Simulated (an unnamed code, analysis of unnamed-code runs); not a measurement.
# Charge state 0 of Mn_B in BP (F-43m), part 2 of 2

One charge state (0) of a substitutional impurity in BP (F-43m), run in a cell of 64 host atoms with 1 B taken out and 1 Mn put in.

unnamed code; plane-wave PAW DFT, PBE+U (2 eV); relaxation and single points of a defect supercell.

So far: Set-up; Geometry, PBE+U (2 eV).

## Step 2: Geometry, PBE+U (2 eV) (continued)

Level of this step: plane-wave PAW DFT, PBE+U; relaxation of all atoms of a defect supercell (unnamed code).

Step by step:

```
step  energy less that of the first step (eV)  largest force component (eV/Å)
   1                                   0.0000                          3.9910
   2                                  -3.1725                          1.1347
   3                                  -3.6483                          0.1895
   4                                  -3.5870                          0.6287
   5                                  -3.6594                          0.0376
   6                                  -3.6604                          0.0298
   7                                  -3.6566                          0.1102
   8                                  -3.6612                          0.0138
   9                                  -3.6614                          0.0111
  10                                  -3.6611                          0.0392
  11                                  -3.6615                          0.0043
```

Relaxation steps 4, 7, 10 were tried and not accepted.

The atoms that moved most (Å, from the sites as typed, ahead of the random displacement, the mean shift of all atoms taken out):

```
atom      dx      dy      dz  length
  P8  -0.165  -0.165   0.109   0.257
 P31  -0.161   0.164  -0.106   0.253
 P53   0.162  -0.159  -0.105   0.250
 P46   0.160   0.159   0.102   0.248
 B19  -0.060  -0.060  -0.003   0.085
 B27  -0.059   0.059   0.003   0.083
 B51   0.059  -0.058   0.003   0.083
 B59   0.058   0.058  -0.004   0.082
```

The largest force component ends at 0.0043 eV/Å, within the tolerance of 0.01 eV/Å. The energy fell by 3.66 eV, counted from the randomly displaced start.

Neighbours of Mn57 at the end:

```
atom  distance (Å)
  P8         2.217
 P31         2.218
 P53         2.218
 P46         2.218
 B28         3.245
 B12         3.246
 B50         3.246
 B34         3.247
 B42         3.250
 B44         3.252
 B58         3.254
 B60         3.255
 B19         3.294
 B27         3.298
 B51         3.301
 B59         3.305
```

## Step 3: Single point

Defect states can disperse in a cell of this size, so the energy is taken again at a 2×2×2 shifted mesh, on the relaxed structure. This run also reports how far each state near the gap is spread, and the spin density at the nuclei.

The sampling is now a 2×2×2 shifted mesh.

Contents of q0_M4.point/input.yaml:

```yaml
crystal:
  checkpoint: "../q0_M4.relax_smeared.run"
  host: checkpoint
basis:
  ecutwfc: 420
  xc_grid: 2
hamiltonian:
  xc: pbe
  hubbard: { sites: [{ species: Mn, l: d, u_eff: 2.0 }] }
kpoints:
  mp_grid: { grid: [2, 2, 2], shift: [0.5, 0.5, 0.5] }
magnetization:
  spin_polarized: true
  initial_magnetization: 4
  spin_locking: { lock_magnetization: hard }
scf:
  occupations: { method: fermi_dirac, width: 0.01 }
  max_iter: 100
output:
  forces: true
  eigenvalues: true
  charged_corrections:
    epsilon: 9.16
    static_epsilon: 9.26
    defect_position: [0.5, 0.5, 0.5]
  eigenstates: { localisation: true }
  populations: true
  efg: {}
  band_densities: [{ bands: [v1, v1] }, { bands: [c1, c1] }]
  write_density: true
  write_potential: true
  volumetric_format: npy
  elf: true
checkpoint:
  read: "../q0_M4.relax_smeared.run"
  write: "../q0_M4.point.run"
  compress: false
  write_wavefunctions: false
  write_every: 100000
```

Launch:

```sh
$ dft run input.yaml --threads 4 --pin off --max-ram 7536MiB --backend cpu --events-out ev --progress --plain --runs-dir out
```

Numbers of over 12 decimals in the logs are rounded to 6 here.

The program printed:

```text
[...]
crystal.checkpoint: the structure is that of <dir>, a `relax` run, at its step 11: its result, under pbe at a charge of 0 e; 64 atoms read, 1 with a starting moment; crystal.structure_sha256 for this input is
[...]
Crystal: 64 atoms, lattice volume = 752.779 Å³
Basis set: ecut = 420 eV, 14771 PW (Γ), exchange–correlation on 128×128×128 points (8 copies of the dense FFT grid, shifted against one another)
Bands: 200, of which v1, the nominal top of the filled ones, is band 134 counted from 1 (133 counted from 0)
Symmetry: 1 space group operations
[...]
k-points: 4 of 8 (time reversal used)
[...]
Stability of the state it starts from, as read at its close in the collinear treatment: not read negative (Ritz values of 1 − χ₀K, real part plus size of imaginary part, from 0.94 to 1.5, by its mixing steps under no symmetry); [...]
Starting moments: Σ|m| = 4 μB on 1 of 64 sites; this step starts from the density that it was given
[...]
iter 1 solved again at ethr=4.37e-5 eV; its pass at ethr=3.10e-3 eV (dr2=1.17e-1 eV) is discarded
[...]
SCF iter   8: F=-32936.446557 eV  HF=-32936.446557 eV  |F-HF|=1.25e-8  |Δ(HF+E_count)|=   4.02e-8  Δρ=9.59e-7 (↑8.87e-7 ↓9.59e-7)  dr2=3.55e-8  dr2_m=1.11e-9  M=4.000 μB ∫|m|=4.528 μB  ethr=3.73e-11  ⟨swp⟩=10.1  Hψ=11470  notcnv=0
SCF 1 converged in 8 iterations: F = -32936.446557 eV  dr2 = 3.55e-8
[...]
SCF converged after 8 iterations
[...]
Magnetization: 4.0000 μB (136.0000 up, 132.0000 down)
Absolute magnetization: 4.5351 μB (∫|ρ↑−ρ↓|, with the PAW one-centre terms)
[...]
Per-site moments (μB) at R_I (Å): [(-0.00064989, 0.813486), (-0.00112395, 0.811078), (-0.00124512, 0.811436), [... 61 left out ...]
Free energy (F): -32936.446557 eV
[...]
Internal energy: -32936.446491 eV  (E = F + TS)
E sigma→0 (E₀):  -32936.446524 eV
Entropy (-TS):   -0.000066 eV (-0.001 meV/atom)
Fermi energy:    9.958204 (↑ 9.958204, ↓ 9.891960) eV
[...]
--- Forces (eV/Å), atoms counted from 1 ---
  atom   1  B      0.00180006     0.00116533     0.00018312
  atom   2  B      0.02216217     0.01705023     0.00062936
  [... 5 atoms left out ...]
  atom   8  P      0.08005240     0.08072069     0.05580193
  [... 19 atoms left out ...]
  atom  28  B     -0.02363137     0.03696247    -0.05637882
  [... 2 atoms left out ...]
  atom  31  P      0.07041665    -0.07765373    -0.06314221
  [... 12 atoms left out ...]
  atom  44  B      0.02638379     0.03335288     0.06088475
  [... 1 atom left out ...]
  atom  46  P     -0.06525435    -0.06489873     0.07410878
  [... 3 atoms left out ...]
  atom  50  B      0.03581339    -0.02423891    -0.05763459
  [... 2 atoms left out ...]
  atom  53  P     -0.07293301     0.06565968    -0.06738106
  [... 3 atoms left out ...]
  atom  57  Mn     0.00382990     0.00235823    -0.00227829
  atom  58  B     -0.03065201     0.02593807    -0.05919545
  [... 1 atom left out ...]
  atom  60  B      0.02459911    -0.02951539    -0.05871415
  [... 4 atoms left out ...]
  max |Σ_I F_I| component: 2.32e-5 eV/Å
--- PAW observables at the nuclei: V_zz in 10²¹ V/m², potentials from the cell's mean, atoms counted from 1 ---
  [... 14 lines on atoms farther from the defect left out ...]
  atom   8  P  V_zz =    -4.995378   η = 0.1045   by run symmetry: allowed
            electrostatic potential = -1496.372387 V   contact ρ = 16015.917847 e/Å³   contact ρ_s (e/Å³): all electrons -0.435805, valence -0.413662
  [... 38 lines on atoms farther from the defect left out ...]
  atom  28  B  V_zz =    +0.050205   η = 0.3624   by run symmetry: allowed
[...]
atom  31  P  V_zz =    -4.888739   η = 0.1119   by run symmetry: allowed
[...]
atom  44  B  V_zz =    +0.047192   η = 0.4731   by run symmetry: allowed
[...]
atom  46  P  V_zz =    -4.737403   η = 0.1207   by run symmetry: allowed
[...]
atom  50  B  V_zz =    +0.050598   η = 0.3798   by run symmetry: allowed
[...]
atom  53  P  V_zz =    -4.841228   η = 0.1148   by run symmetry: allowed
[...]
atom  57  Mn V_zz =    +4.966783   η = 0.0083   by run symmetry: allowed
[...]
atom  58  B  V_zz =    +0.041439   η = 0.4395   by run symmetry: allowed
[...]
atom  60  B  V_zz =    +0.041604   η = 0.4586   by run symmetry: allowed
[...]
--- Band table (eV; the first three rows and the last of 8) ---
[...]
[... further k-points left out ...]
Occupation matrices written to <dir>
--- Löwdin populations: 64 sites ---
  site symbol       q [e]    m [muB]
     0      B      3.6781    -0.0005
     1      B      3.6818    -0.0016
  [... 5 atoms left out ...]
     7      P      4.5910    -0.0020
  [... 19 atoms left out ...]
    27      B      3.6877     0.0128
  [... 2 atoms left out ...]
    30      P      4.5884    -0.0059
  [... 12 atoms left out ...]
    43      B      3.6877     0.0132
  [... 1 atom left out ...]
    45      P      4.5844    -0.0119
  [... 3 atoms left out ...]
    49      B      3.6876     0.0128
  [... 2 atoms left out ...]
    52      P      4.5873    -0.0077
  [... 3 atoms left out ...]
    56     Mn     14.2269     3.6873
    57      B      3.6879     0.0133
  [... 1 atom left out ...]
    59      B      3.6879     0.0133
  [... 4 atoms left out ...]
  spilling = 0.008116 (of n_electrons = 268.000000)
--- Band densities, each state counted as filled ---
  window                                       electrons  max residual (eV)  cut levels
  bands: [v1, v1]                    1.000000 + 1.000000             1.4e-4           0
  bands: [c1, c1]                    1.000000 + 1.000000             2.4e-4           0
```

Wall time 82 s (4 threads of Arm Neoverse V2, shared host); peak memory 3.4 GiB.

Under PBE+U (2 eV) at a 2×2×2 shifted mesh the largest force component on this structure is 0.08 eV/Å.

From eigenstates.tsv, first k-point; energies on the run's zero. The participation number counts the atoms that a state is spread over, of 64; bands count from 0.

```
spin  band  energy (eV)  occupation  participation  largest share on  share
down   126        8.197        1.00           54.4               B17   0.03
down   127        8.267        1.00           13.4                P8   0.19
down   128        8.362        1.00           29.3              Mn57   0.12
down   129        8.419        1.00           31.1              Mn57   0.11
down   130        8.937        1.00           44.3              Mn57   0.09
down   131        8.971        1.00           43.5              Mn57   0.09
down   132       10.815        0.00            9.7              Mn57   0.30
down   133       10.822        0.00           11.4              Mn57   0.28
down   134       10.982        0.00            6.7              Mn57   0.37
down   135       11.208        0.00           49.0              Mn57   0.08
down   136       11.251        0.00            6.9              Mn57   0.37
  up   130        8.063        1.00           45.4                B1   0.06
  up   131        8.195        1.00           54.3                B9   0.03
  up   132        8.704        1.00           54.4              Mn57   0.03
  up   133        8.719        1.00           53.7              Mn57   0.03
  up   134        9.315        1.00            8.2              Mn57   0.26
  up   135        9.879        1.00           11.6              Mn57   0.20
  up   136       10.041        0.00           11.1              Mn57   0.22
  up   137       11.146        0.00           59.6                P6   0.02
  up   138       11.155        0.00           60.2               P64   0.03
  up   139       11.174        0.00           58.0                B3   0.02
  up   140       11.626        0.00           60.7               P62   0.02
```

Under PBE+U (2 eV) at the first k-point of a 2×2×2 shifted mesh, the highest filled state is spin up, spread over 12 of 64 atoms, and the lowest empty one, 0.16 eV above it, is spin up, spread over 11 of 64 atoms.

Löwdin populations of the atoms near the centre, and their excess over far atoms of the same element, which can also hold differences between inequivalent host sites (the log counts sites from 0):

```
atom  distance from the centre (Å)  electrons  excess
Mn57                          0.01     14.227       -
 P53                          2.21      4.587   0.344
 P46                          2.22      4.584   0.341
 P31                          2.22      4.588   0.345
  P8                          2.22      4.591   0.348
 B50                          3.24      3.688   0.000
 B60                          3.24      3.688   0.000
 B28                          3.25      3.688   0.000
```

The largest moments in the atoms' spheres: Mn57 3.17, P46 -0.02, P53 -0.02, P31 -0.02, P8 -0.01, B17 0.01 μB.

Isotropic hyperfine couplings from the contact spin densities (Fermi contact term with core polarisation, no dipolar part), the largest:

```
atom  isotope  distance from the centre (Å)  contact spin density (e/Å³)  A (MHz)
Mn57     55Mn                          0.01                        -1.37    -55.9
 P46      31P                          2.22                       -0.444    -29.8
 P53      31P                          2.21                       -0.440    -29.5
 P31      31P                          2.22                       -0.438    -29.4
  P8      31P                          2.22                       -0.436    -29.2
  P6      31P                          5.00                        0.140      9.4
 P29      31P                          5.00                        0.137      9.2
 P55      31P                          4.99                        0.136      9.1
 P48      31P                          5.00                        0.133      8.9
  P7      31P                          4.98                        0.130      8.7
```

Spin density in the ac plane at fractional y = 0.500, through the centre, with atoms of B and Mn within 0.45 Å of it.

Ten even steps from '_' (0.0 e/Å³) to '@' (5.6 e/Å³), each cell a mean:
```
__________________________________________________
__________________________________________________
__________________________________________________
__________________________________________________
__________________________________________________
__________________________________________________
__________________________________________________
__________________________________________________
__________________________________________________
__________________________________________________
______________________..--::______________________
______________________--@@**..____________________
______________________::**==..____________________
________________________....______________________
__________________________________________________
__________________________________________________
__________________________________________________
__________________________________________________
__________________________________________________
__________________________________________________
__________________________________________________
__________________________________________________
__________________________________________________
__________________________________________________
```
Columns run along a (9.1 Å), rows up along c (9.1 Å). Atoms in or near the plane, at fractional coordinates: B at (0.00, 0.00), B at (0.24, 0.24), B at (0.00, 0.50), B at (0.24, 0.76), B at (0.50, 0.00), B at (0.76, 0.24), Mn at (0.50, 0.50), B at (0.76, 0.76).

Valence density in the ac plane at fractional y = 0.500, through the centre, with atoms of B and Mn within 0.45 Å of it. It is the smooth field of the valence electrons, not physical close to the nuclei.

Ten steps, logarithmic in the rise over the least value, from '_' (0 e/Å³) to '@' (23 e/Å³), each cell a mean:
```
::::::..__________..::::::::::....__________..::::
::::::....________....::::::::....________....::::
..................................................
____....::::::::......______......::::::::......__
____....::::::::::..__________....::::::::::..____
______..::::..::::..____________..::::::::::..____
______..::::::::::..____________..::::::::::..____
____....::::::::......________....::::::::....____
..................................................
::::......______......::----::....________....::::
::::::..__________..::++##**==..__________....::::
..::::..__________..--##@@@@++::____________..::::
::::::..__________..--##@@%%++..____________..::::
::::::..__________..::--++==::....________....::::
..................................................
____......::::........______..........::::......__
______..::::::::::..__________....::::::::::..____
______..::::::::::..____________..::::::::::..____
______..::::::::::..__________....::::::::::..____
____....::::::::::....________....::::::::::..____
..................................................
::::......______......::::::........____......::::
::::::..__________..::::::::::....________....::::
..::::..__________..::::..::::..____________..::::
```
Columns run along a (9.1 Å), rows up along c (9.1 Å). Atoms in or near the plane, at fractional coordinates: B at (0.00, 0.00), B at (0.24, 0.24), B at (0.00, 0.50), B at (0.24, 0.76), B at (0.50, 0.00), B at (0.76, 0.24), Mn at (0.50, 0.50), B at (0.76, 0.76).

ELF in the ac plane at fractional y = 0.500, through the centre, with atoms of B and Mn within 0.45 Å of it. It is the smooth field of the valence electrons, not physical close to the nuclei.

Ten even steps from '0' (0.01) to '9' (0.87), each cell a mean:
```
1575200025751276310013673
6885321236886787421124687
5666654556665676654566666
2347886786432245787788632
0137852576310014774378520
0025610364100003650046410
0026742564210013663267410
1246876775421234676687531
4556665566631246655566654
6776421246422225532235787
3675200133247632320014785
0364100011279941210003661
1575200022269842210013672
6886311144224324531124787
5666543356521246643355666
2346876666532245666677542
0136864675311124675477520
0025620364100013551046410
0036730475200013661157510
1247875786421125786688631
4556776676654456676677654
6775432346786787532345677
3775210125873577410013685
0364100014630156300002661
```
Columns run along a (9.1 Å), rows up along c (9.1 Å). Atoms in or near the plane, at fractional coordinates: B at (0.00, 0.00), B at (0.24, 0.24), B at (0.00, 0.50), B at (0.24, 0.76), B at (0.50, 0.00), B at (0.76, 0.24), Mn at (0.50, 0.50), B at (0.76, 0.76).

From the caveats of place-levels on the PBE+U (2 eV) run of this state at a 2×2×2 shifted mesh, each cut to its opening words:

- charge 0 (4 μB): its alignment with the host at atomic sites is doubtful: the mean over the far sites moves by -0.0714 eV from their farther parts to their nearer, more than [...]

## Step 4: Outcome

| Item | Value |
| --- | --- |
| charge | 0 |
| total moment | 4.00 μB, locked in the input |
| energy gained in the first finished relaxation of this state as set up | 3.66 eV, from the randomly displaced start |
| largest displacement from the ideal sites | 0.26 Å |
| neighbours of Mn57 | P 2.22, P 2.22, P 2.22, P 2.22, B 3.25, B 3.25, B 3.25, B 3.25, B 3.25, B 3.25, B 3.25, B 3.25, B 3.29, B 3.30 Å |
| move of Mn57 off its site | 0.01 Å |
| highest filled state at the first k-point | spin up, spread over 12 of 64 atoms |
| lowest empty state at the first k-point | 0.16 eV above it, spin up, spread over 11 of 64 atoms |
| largest moment in an atom's sphere | 3.17 μB on Mn57 |
| largest contact hyperfine coupling | -56 MHz (55Mn, Mn57) |

**Reading.** At charge 0 the cell relaxes by 3.66 eV from its start (a figure that depends in part on that start) in its first finished relaxation; after the last one (PBE+U (2 eV)) atoms stand up to 0.26 Å from the ideal sites; at the first k-point the highest filled state is spread over 12 of 64 atoms and the lowest empty one lies 0.16 eV above it. place-levels (PBE+U) holds charge 0 at 4 μB (lowest) and 2 μB (0.28 eV over the lowest), and puts (0/−1) at 0.80 eV above the valence top, with a gap of 1.25 eV. The energy fell by 3.661 eV from the randomly displaced start; against the sites as typed, P8 ends farthest off, by 0.26 Å, once the mean shift is taken out. Keep in mind: the impurity's levels and spin depend on the U chosen (Mn d 2.0 eV).

[Logs are printed without paths, hosts, clocks, repeated set-up lines and the standing remarks that a program may print on its own settings, such as how far it seeks lower states.]

[Hosts, paths, dates, database ids (printed as entryN), source tags and the programs' standing remarks are cut or masked in the printed files.]

[A defect's name tells the site on which it was built; relaxed atoms can leave that site.]

[For some hosts the program warned that the k-mesh of the response run may be too coarse for force constants and the static dielectric constant; such warnings are not shown here.]
